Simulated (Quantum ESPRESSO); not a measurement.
# Bands by layer and vacuum level of monolayer T-HfS2, strain +3 %, part 2 of 3

Wanted: the bands by layer, the work function or ionisation potential, and valence spectra of monolayer T-HfS2, strain +3 %. Spin–orbit coupling is left out of the bands unless a step names it.

Quantum ESPRESSO 7.5; DFT, PBEsol, plane waves, ultrasoft GBRV pseudopotentials, scalar-relativistic.

So far, gap on the k-mesh (eV): step 2 (relaxation) 1.64.

## Step 3: Self-consistent run

The self-consistent run comes first.

scf.in

```
&control
  calculation = 'scf'
  prefix = 'pes'
  outdir = './tmp'
  pseudo_dir = './pp'
  tprnfor = .true.
/
&system
  ibrav = 0
  nat = 3
  ntyp = 2
  ecutwfc = 40.0
  ecutrho = 200.0
  occupations = 'smearing'
  nbnd = 20
  smearing = 'fd'
  degauss = 0.00147
/
&electrons
  conv_thr = 1.8e-08
  mixing_beta = 0.3
  electron_maxstep = 120
  mixing_mode = 'local-TF'
/
ATOMIC_SPECIES
S 32.0600 s_pbesol_v1.4.uspp.F.UPF
Hf 178.4900 hf_pbesol_v1.uspp.F.UPF
CELL_PARAMETERS angstrom
 3.748854330 0.000000000 0.000000000
 -1.874427170 3.246601570 0.000000000
 0.000000000 0.000000000 17.858807260
ATOMIC_POSITIONS crystal
S 0.333333330 0.666666670 0.576521070
Hf 0.000000000 0.000000000 0.500000000
S 0.666666670 0.333333330 0.423478930
K_POINTS automatic
12 12 1 0 0 0
```

Run with:

```bash
> OMP_NUM_THREADS=1 mpirun -n 4 pw.x -nk 4 -in scf.in > scf.out
```

The program printed:

```text
[banner, memory and clock lines left out]
Program PWSCF v.7.5 starts

          URL

     Message from routine setup:
     using ibrav=0 with symmetry is DISCOURAGED, use correct ibrav instead

     G-vector sticks info

     bravais-lattice index     =            0
     lattice parameter (alat)  =       7.0843  a.u.
     unit-cell volume          =    1466.8193 (a.u.)^3
     number of atoms/cell      =            3
     number of atomic types    =            2
     number of electrons       =        24.00
     number of Kohn-Sham states=           20
     kinetic-energy cutoff     =      40.0000  Ry
     charge density cutoff     =     200.0000  Ry
     scf convergence threshold =      1.8E-08
     mixing beta               =       0.3000
     number of iterations used =            8  local-TF  mixing
     Exchange-correlation= SLA  PW   PSX  PSC
                           (   1   4  10   8   0   0   0)

     celldm(1)=   7.084308  celldm(2)=   0.000000  celldm(3)=   0.000000
     celldm(4)=   0.000000  celldm(5)=   0.000000  celldm(6)=   0.000000

     crystal axes: (cart. coord. in units of alat)
               a(1) = (   1.000000   0.000000   0.000000 )
               a(2) = (  -0.500000   0.866025   0.000000 )
               a(3) = (   0.000000   0.000000   4.763804 )

     reciprocal axes: (cart. coord. in units 2 pi/alat)
               b(1) = (  1.000000  0.577351 -0.000000 )
               b(2) = (  0.000000  1.154701  0.000000 )
               b(3) = (  0.000000 -0.000000  0.209916 )

     PseudoPot. # 1 for S  read from file:
     ./pp/s_pbesol_v1.4.uspp.F.UPF
     Pseudo is Ultrasoft + core correction, Zval =  6.0
     Generated by new atomic code, or converted to UPF format
     Using radial grid of  907 points,  6 beta functions with:
                l(1) =   0
                l(2) =   0
                l(3) =   1
                l(4) =   1
                l(5) =   2
                l(6) =   2
     Q(r) pseudized with  8 coefficients,  rinner =    1.300   1.300   1.300
                                                       1.300   1.300

     PseudoPot. # 2 for Hf read from file:
     ./pp/hf_pbesol_v1.uspp.F.UPF
     Pseudo is Ultrasoft + core correction, Zval = 12.0
     Generated by new atomic code, or converted to UPF format
     Using radial grid of  921 points,  8 beta functions with:
                l(1) =   0
                l(2) =   0
                l(3) =   0
                l(4) =   1
                l(5) =   1
                l(6) =   2
                l(7) =   2
                l(8) =   3
     Q(r) pseudized with  6 coefficients,  rinner =    1.200   1.200   1.200
                                                       1.200   1.200   1.200
                                                       1.200

     atomic species   valence    mass     pseudopotential
     S                 6.00    32.06000     S ( 1.00)
     Hf               12.00   178.49000     Hf( 1.00)

     12 Sym. Ops., with inversion, found

   Cartesian axes

     site n.     atom                  positions (alat units)
         1        S      tau(   1) = (  -0.0000000   0.5773500   2.7464334  )
         2        Hf     tau(   2) = (   0.0000000   0.0000000   2.3819020  )
         3        S      tau(   3) = (   0.5000000   0.2886750   2.0173706  )

     number of k points=    19  Fermi-Dirac smearing, width (Ry)=  0.0015
                       cart. coord. in units 2pi/alat
        k(    1) = (   0.0000000   0.0000000   0.0000000), wk =   0.0138889
        k(    2) = (   0.0000000   0.0962251   0.0000000), wk =   0.0833333
        k(    3) = (   0.0000000   0.1924502   0.0000000), wk =   0.0833333
        k(    4) = (   0.0000000   0.2886753   0.0000000), wk =   0.0833333
        k(    5) = (   0.0000000   0.3849004   0.0000000), wk =   0.0833333
        k(    6) = (   0.0000000   0.4811254   0.0000000), wk =   0.0833333
        k(    7) = (   0.0000000  -0.5773505   0.0000000), wk =   0.0416667
        k(    8) = (   0.0833333   0.1443376   0.0000000), wk =   0.0833333
        k(    9) = (   0.0833333   0.2405627   0.0000000), wk =   0.1666667
        k(   10) = (   0.0833333   0.3367878   0.0000000), wk =   0.1666667
        k(   11) = (   0.0833333   0.4330129   0.0000000), wk =   0.1666667
        k(   12) = (   0.0833333   0.5292380   0.0000000), wk =   0.1666667
        k(   13) = (   0.1666667   0.2886753   0.0000000), wk =   0.0833333
        k(   14) = (   0.1666667   0.3849004   0.0000000), wk =   0.1666667
        k(   15) = (   0.1666667   0.4811254   0.0000000), wk =   0.1666667
        k(   16) = (   0.1666667   0.5773505   0.0000000), wk =   0.0833333
        k(   17) = (   0.2500000   0.4330129   0.0000000), wk =   0.0833333
        k(   18) = (   0.2500000   0.5292380   0.0000000), wk =   0.1666667
        k(   19) = (   0.3333333   0.5773505   0.0000000), wk =   0.0277778

     Dense  grid:    69907 G-vectors     FFT dimensions: (  32,  32, 160)

     Smooth grid:    50205 G-vectors     FFT dimensions: (  30,  30, 135)

     Check: negative core charge=   -0.000014

     Initial potential from superposition of free atoms

     starting charge      21.9999, renormalised to      24.0000

     negative rho (up, down):  1.112E-01 0.000E+00
     Starting wfcs are   21 randomized atomic wfcs

     per-process dynamical memory:    61.7 Mb

     Self-consistent Calculation

     iteration #  1     ecut=    40.00 Ry     beta= 0.30
     Davidson diagonalization with overlap
     ethr =  1.00E-02,  avg # of iterations =  8.0

     negative rho (up, down):  1.048E-01 0.000E+00

     total energy              =    -207.25831688 Ry
     estimated scf accuracy    <       1.14539105 Ry

     iteration #  2     ecut=    40.00 Ry     beta= 0.30
     Davidson diagonalization with overlap
     ethr =  4.77E-03,  avg # of iterations =  1.0

     negative rho (up, down):  8.522E-02 0.000E+00

     total energy              =    -206.67298976 Ry
     estimated scf accuracy    <       0.79887873 Ry

     iteration #  3     ecut=    40.00 Ry     beta= 0.30
     Davidson diagonalization with overlap
     ethr =  3.33E-03,  avg # of iterations =  2.1

     negative rho (up, down):  9.239E-02 0.000E+00

     total energy              =    -206.89239706 Ry
     estimated scf accuracy    <       0.10807538 Ry

     iteration #  4     ecut=    40.00 Ry     beta= 0.30
     Davidson diagonalization with overlap
     ethr =  4.50E-04,  avg # of iterations =  5.4

     negative rho (up, down):  9.799E-02 0.000E+00

     total energy              =    -206.90427052 Ry
     estimated scf accuracy    <       0.02165608 Ry

[...]
Davidson diagonalization with overlap
     ethr =  6.95E-07,  avg # of iterations =  1.9

     negative rho (up, down):  1.094E-01 0.000E+00

     total energy              =    -206.89875536 Ry
     estimated scf accuracy    <       0.00008114 Ry

     iteration # 10     ecut=    40.00 Ry     beta= 0.30
     Davidson diagonalization with overlap
     ethr =  3.38E-07,  avg # of iterations =  7.4

     negative rho (up, down):  1.094E-01 0.000E+00

     total energy              =    -206.89879140 Ry
     estimated scf accuracy    <       0.00002848 Ry

     iteration # 11     ecut=    40.00 Ry     beta= 0.30
     Davidson diagonalization with overlap
     ethr =  1.19E-07,  avg # of iterations =  2.1

     negative rho (up, down):  1.089E-01 0.000E+00

     total energy              =    -206.89876117 Ry
     estimated scf accuracy    <       0.00007001 Ry

     iteration # 12     ecut=    40.00 Ry     beta= 0.30
     Davidson diagonalization with overlap
     ethr =  1.19E-07,  avg # of iterations =  2.0

     negative rho (up, down):  1.089E-01 0.000E+00

     total energy              =    -206.89877528 Ry
     estimated scf accuracy    <       0.00000133 Ry

     iteration # 13     ecut=    40.00 Ry     beta= 0.30
     Davidson diagonalization with overlap
     ethr =  5.52E-09,  avg # of iterations =  3.9

     negative rho (up, down):  1.089E-01 0.000E+00

     total energy              =    -206.89877556 Ry
     estimated scf accuracy    <       0.00000159 Ry

     iteration # 14     ecut=    40.00 Ry     beta= 0.30
     Davidson diagonalization with overlap
     ethr =  5.52E-09,  avg # of iterations =  1.0

     negative rho (up, down):  1.086E-01 0.000E+00

     total energy              =    -206.89877488 Ry
     estimated scf accuracy    <       0.00000136 Ry

     iteration # 15     ecut=    40.00 Ry     beta= 0.30
     Davidson diagonalization with overlap
     ethr =  5.52E-09,  avg # of iterations =  3.0

     negative rho (up, down):  1.086E-01 0.000E+00

     total energy              =    -206.89877608 Ry
     estimated scf accuracy    <       0.00000289 Ry

     iteration # 16     ecut=    40.00 Ry     beta= 0.30
     Davidson diagonalization with overlap
     ethr =  5.52E-09,  avg # of iterations =  1.0

     negative rho (up, down):  1.086E-01 0.000E+00

     total energy              =    -206.89877490 Ry
     estimated scf accuracy    <       0.00000257 Ry

     iteration # 17     ecut=    40.00 Ry     beta= 0.30
     Davidson diagonalization with overlap
     ethr =  5.52E-09,  avg # of iterations =  2.0

     negative rho (up, down):  1.086E-01 0.000E+00

     total energy              =    -206.89877512 Ry
     estimated scf accuracy    <       0.00000014 Ry

     iteration # 18     ecut=    40.00 Ry     beta= 0.30
     Davidson diagonalization with overlap
     ethr =  5.84E-10,  avg # of iterations =  2.8

     negative rho (up, down):  1.086E-01 0.000E+00

     End of self-consistent calculation

          k = 0.0000 0.0000 0.0000 (  6229 PWs)   bands (ev):

   -64.3043 -32.9582 -32.8485 -32.8485 -14.9739 -13.4684  -6.0374  -5.1355
    -5.1355  -2.9337  -2.4145  -2.4145  -0.3459  -0.3459   0.6069   2.7940
     3.4146   3.5135   3.6130   3.6160

          k = 0.0000 0.0962 0.0000 (  6237 PWs)   bands (ev):

   -64.3040 -32.9564 -32.8582 -32.8507 -14.8996 -13.4820  -5.9638  -5.2475
    -5.0898  -2.8970  -2.7799  -2.6009  -0.2914  -0.1085   0.7784   2.9219
     3.0097   3.5379   3.5555   3.6635

          k = 0.0000 0.1925 0.0000 (  6253 PWs)   bands (ev):

   -64.3033 -32.9516 -32.8846 -32.8567 -14.6902 -13.5184  -5.7788  -5.4523
    -4.9698  -3.7912  -2.9673  -2.5684  -0.3636   0.3874   1.1318   2.5565
     3.3611   3.4226   3.9129   4.1169

          k = 0.0000 0.2887 0.0000 (  6266 PWs)   bands (ev):

   -64.3023 -32.9452 -32.9203 -32.8648 -14.3894 -13.5628  -5.7971  -5.4591
    -4.8268  -4.5181  -3.2915  -2.5927  -0.5263   0.8634   1.4106   2.6228
     3.4386   3.8897   4.3298   4.7229

          k = 0.0000 0.3849 0.0000 (  6258 PWs)   bands (ev):

   -64.3013 -32.9567 -32.9375 -32.8728 -14.0835 -13.5814  -6.2361  -5.3925
    -4.7305  -4.5532  -3.4763  -2.9134  -0.6658   1.1916   1.5066   3.2203
     3.6271   4.0552   4.6771   5.2766

          k = 0.0000 0.4811 0.0000 (  6280 PWs)   bands (ev):

   -64.3005 -32.9822 -32.9329 -32.8788 -13.9071 -13.5207  -6.7185  -5.2632
    -4.7068  -4.3329  -3.5276  -3.2651  -0.7469   1.3749   1.3911   3.8576
     3.8589   4.1622   4.7638   5.5271

          k = 0.0000-0.5774 0.0000 (  6292 PWs)   bands (ev):

   -64.3003 -32.9917 -32.9312 -32.8810 -13.8717 -13.4618  -6.9105  -5.1616
    -4.7094  -4.2886  -3.5289  -3.3768  -0.7738   1.2827   1.4363   3.9590
     4.0333   4.3230   4.7988   6.0259

          k = 0.0833 0.1443 0.0000 (  6245 PWs)   bands (ev):

   -64.3035 -32.9531 -32.8759 -32.8552 -14.7575 -13.5071  -5.8290  -5.3992
    -5.0158  -3.4903  -2.9565  -2.5999  -0.0470  -0.0392   1.0687   2.6929
     3.1313   3.3901   3.8053   4.0230

          k = 0.0833 0.2406 0.0000 (  6247 PWs)   bands (ev):

[...]
3.0632   3.7284   4.2392   4.6005

          k = 0.0833 0.3368 0.0000 (  6253 PWs)   bands (ev):

[...]
3.2726   4.3013   4.6670   5.1654

          k = 0.0833 0.4330 0.0000 (  6255 PWs)   bands (ev):

[...]
3.8719   4.3881   5.1442   5.2438

          k = 0.0833 0.5292 0.0000 (  6276 PWs)   bands (ev):

[...]
4.3052   4.5021   4.7942   6.0457

          k = 0.1667 0.2887 0.0000 (  6249 PWs)   bands (ev):

[...]
3.0843   4.2267   4.7351   5.1945

          k = 0.1667 0.3849 0.0000 (  6252 PWs)   bands (ev):

[...]
3.7337   4.8604   5.1273   5.6141

          k = 0.1667 0.4811 0.0000 (  6276 PWs)   bands (ev):

[...]
4.2522   4.8437   5.4812   5.7536

          k = 0.1667 0.5774 0.0000 (  6289 PWs)   bands (ev):

   -64.3000 -32.9792 -32.9298 -32.9037 -13.7600 -13.5038  -6.6161  -5.4436
    -4.6859  -4.3954  -3.9600  -3.4767  -0.1158   1.1512   1.3721   3.3174
     4.2189   5.1057   5.1132   6.6166

          k = 0.2500 0.4330 0.0000 (  6259 PWs)   bands (ev):

   -64.3003 -32.9638 -32.9319 -32.9084 -13.7189 -13.6311  -6.1874  -5.6206
    -4.9966  -4.2178  -4.2157  -3.2615   0.2415   0.9070   1.3299   2.9768
     4.1673   5.4430   5.4789   5.7930

          k = 0.2500 0.5292 0.0000 (  6286 PWs)   bands (ev):

   -64.2999 -32.9651 -32.9293 -32.9234 -13.6594 -13.5639  -6.2772  -5.5862
    -5.2351  -4.1797  -3.9866  -3.5848   0.1565   1.1239   1.3452   3.1947
     3.9848   5.5057   5.8310   6.3883

          k = 0.3333 0.5774 0.0000 (  6297 PWs)   bands (ev):

   -64.2998 -32.9473 -32.9473 -32.9283 -13.5888 -13.5888  -6.0310  -5.6285
    -5.6285  -3.9161  -3.9161  -3.8929   0.1616   1.2897   1.2897   3.4959
     3.4959   5.6895   6.5188   6.7031

     the Fermi energy is    -2.0228 ev

!    total energy              =    -206.89877517 Ry
     estimated scf accuracy    <          5.6E-09 Ry
     smearing contrib. (-TS)   =      -0.00000000 Ry
     internal energy E=F+TS    =    -206.89877517 Ry

     The total energy is F=E-TS. E is the sum of the following terms:
     one-electron contribution =    -603.65089642 Ry
     hartree contribution      =     301.35006044 Ry
     xc contribution           =     -91.93589233 Ry
     ewald contribution        =     187.33795314 Ry

     convergence has been achieved in  18 iterations

     negative rho (up, down):  1.086E-01 0.000E+00

     Forces acting on atoms (cartesian axes, Ry/au):

     atom    1 type  1   force =     0.00000000    0.00000000    0.00159129
     atom    2 type  2   force =    -0.00000000   -0.00000000    0.00000000
     atom    3 type  1   force =    -0.00000000    0.00000000   -0.00159129

     Total force =     0.002250     Total SCF correction =     0.000198

     XML data file, charge density, pseudopotentials, collected wavefunctions

                                        0.00s GPU  (     393 calls)
```

The job ended after 30 s (4 MPI ranks of Arm Neoverse V2, shared host; 2 min of CPU time).

Numbers from this step:

* free energy: -2815.0012 eV
* Fermi energy: -2.023 eV
* gap on the k-mesh: 1.641 eV

## Step 4: Planar potential and vacuum level

pp.x writes the bare plus Hartree potential and average.x takes its planar mean, whose flat part in the vacuum is the vacuum level.

pp.in

```
&inputpp
  prefix = 'pes'
  outdir = './tmp'
  filplot = 'v.dat'
  plot_num = 11
/
```

average.in

```
1
v.dat
1.0
400
3
3.779
```

Run with:

```bash
> OMP_NUM_THREADS=1 pp.x -in pp.in > pp.out
> OMP_NUM_THREADS=1 average.x < average.in > average.out
```

The program printed:

```text
[banner, memory and clock lines left out]
Program POST-PROC v.7.5 starts

          URL

     ./tmp/pes.save/

     IMPORTANT: XC functional enforced from input :
     Exchange-correlation= PBESOL
                           (   1   4  10   8   0   0   0)
     Any further DFT definition will be discarded
     Please, verify this is what you really want

     G-vector sticks info

     Check: negative core charge=   -0.000014

     negative rho (up, down):  1.086E-01 0.000E+00

     Calling punch_plot, plot_num =  11
     Writing data to file  v.dat
     Message from routine chdens:
     namelist plot not found or invalid, exiting
```

Elapsed: 2.2 s, on 1 MPI rank.

This step gave:

* ionisation potential, upper face: 6.618 eV
* upper vacuum level less the lowest empty level (Kohn–Sham affinity): 4.977 eV
* ionisation potential, lower face: 6.618 eV

From the valence-band maximum. Planar mean, electrostatic potential against z:

z (Å), planar mean, electrostatic potential (eV) and a bar from the least value:
```
        0       6.62 ##############################
        1       6.62 ##############################
        2       6.62 ##############################
        3       6.62 ##############################
        4       6.62 ##############################
        5       6.60 ##############################
        6       6.34 #############################
        7       0.24 #################
        8      -6.76 ##
        9      -4.04 ########
       10      -7.87 
       11       2.45 #####################
       12       6.44 ##############################
       13       6.61 ##############################
       14       6.62 ##############################
       15       6.62 ##############################
       16       6.62 ##############################
       17       6.62 ##############################
```

(Part 2 of 3 ends here.)

[Logs are printed without paths, hosts, clocks, repeated set-up lines and the standing remarks that a program may print on its own settings, such as how far it seeks lower states.]

[Hosts, paths, dates, database ids (printed as entryN), source tags and the programs' standing remarks are cut or masked in the printed files.]

[Maps of the electrostatic potential energy from the unnamed code leave out the sawtooth potential of an applied field or a dipole correction, so their vacuum need not be flat; work functions include it.]
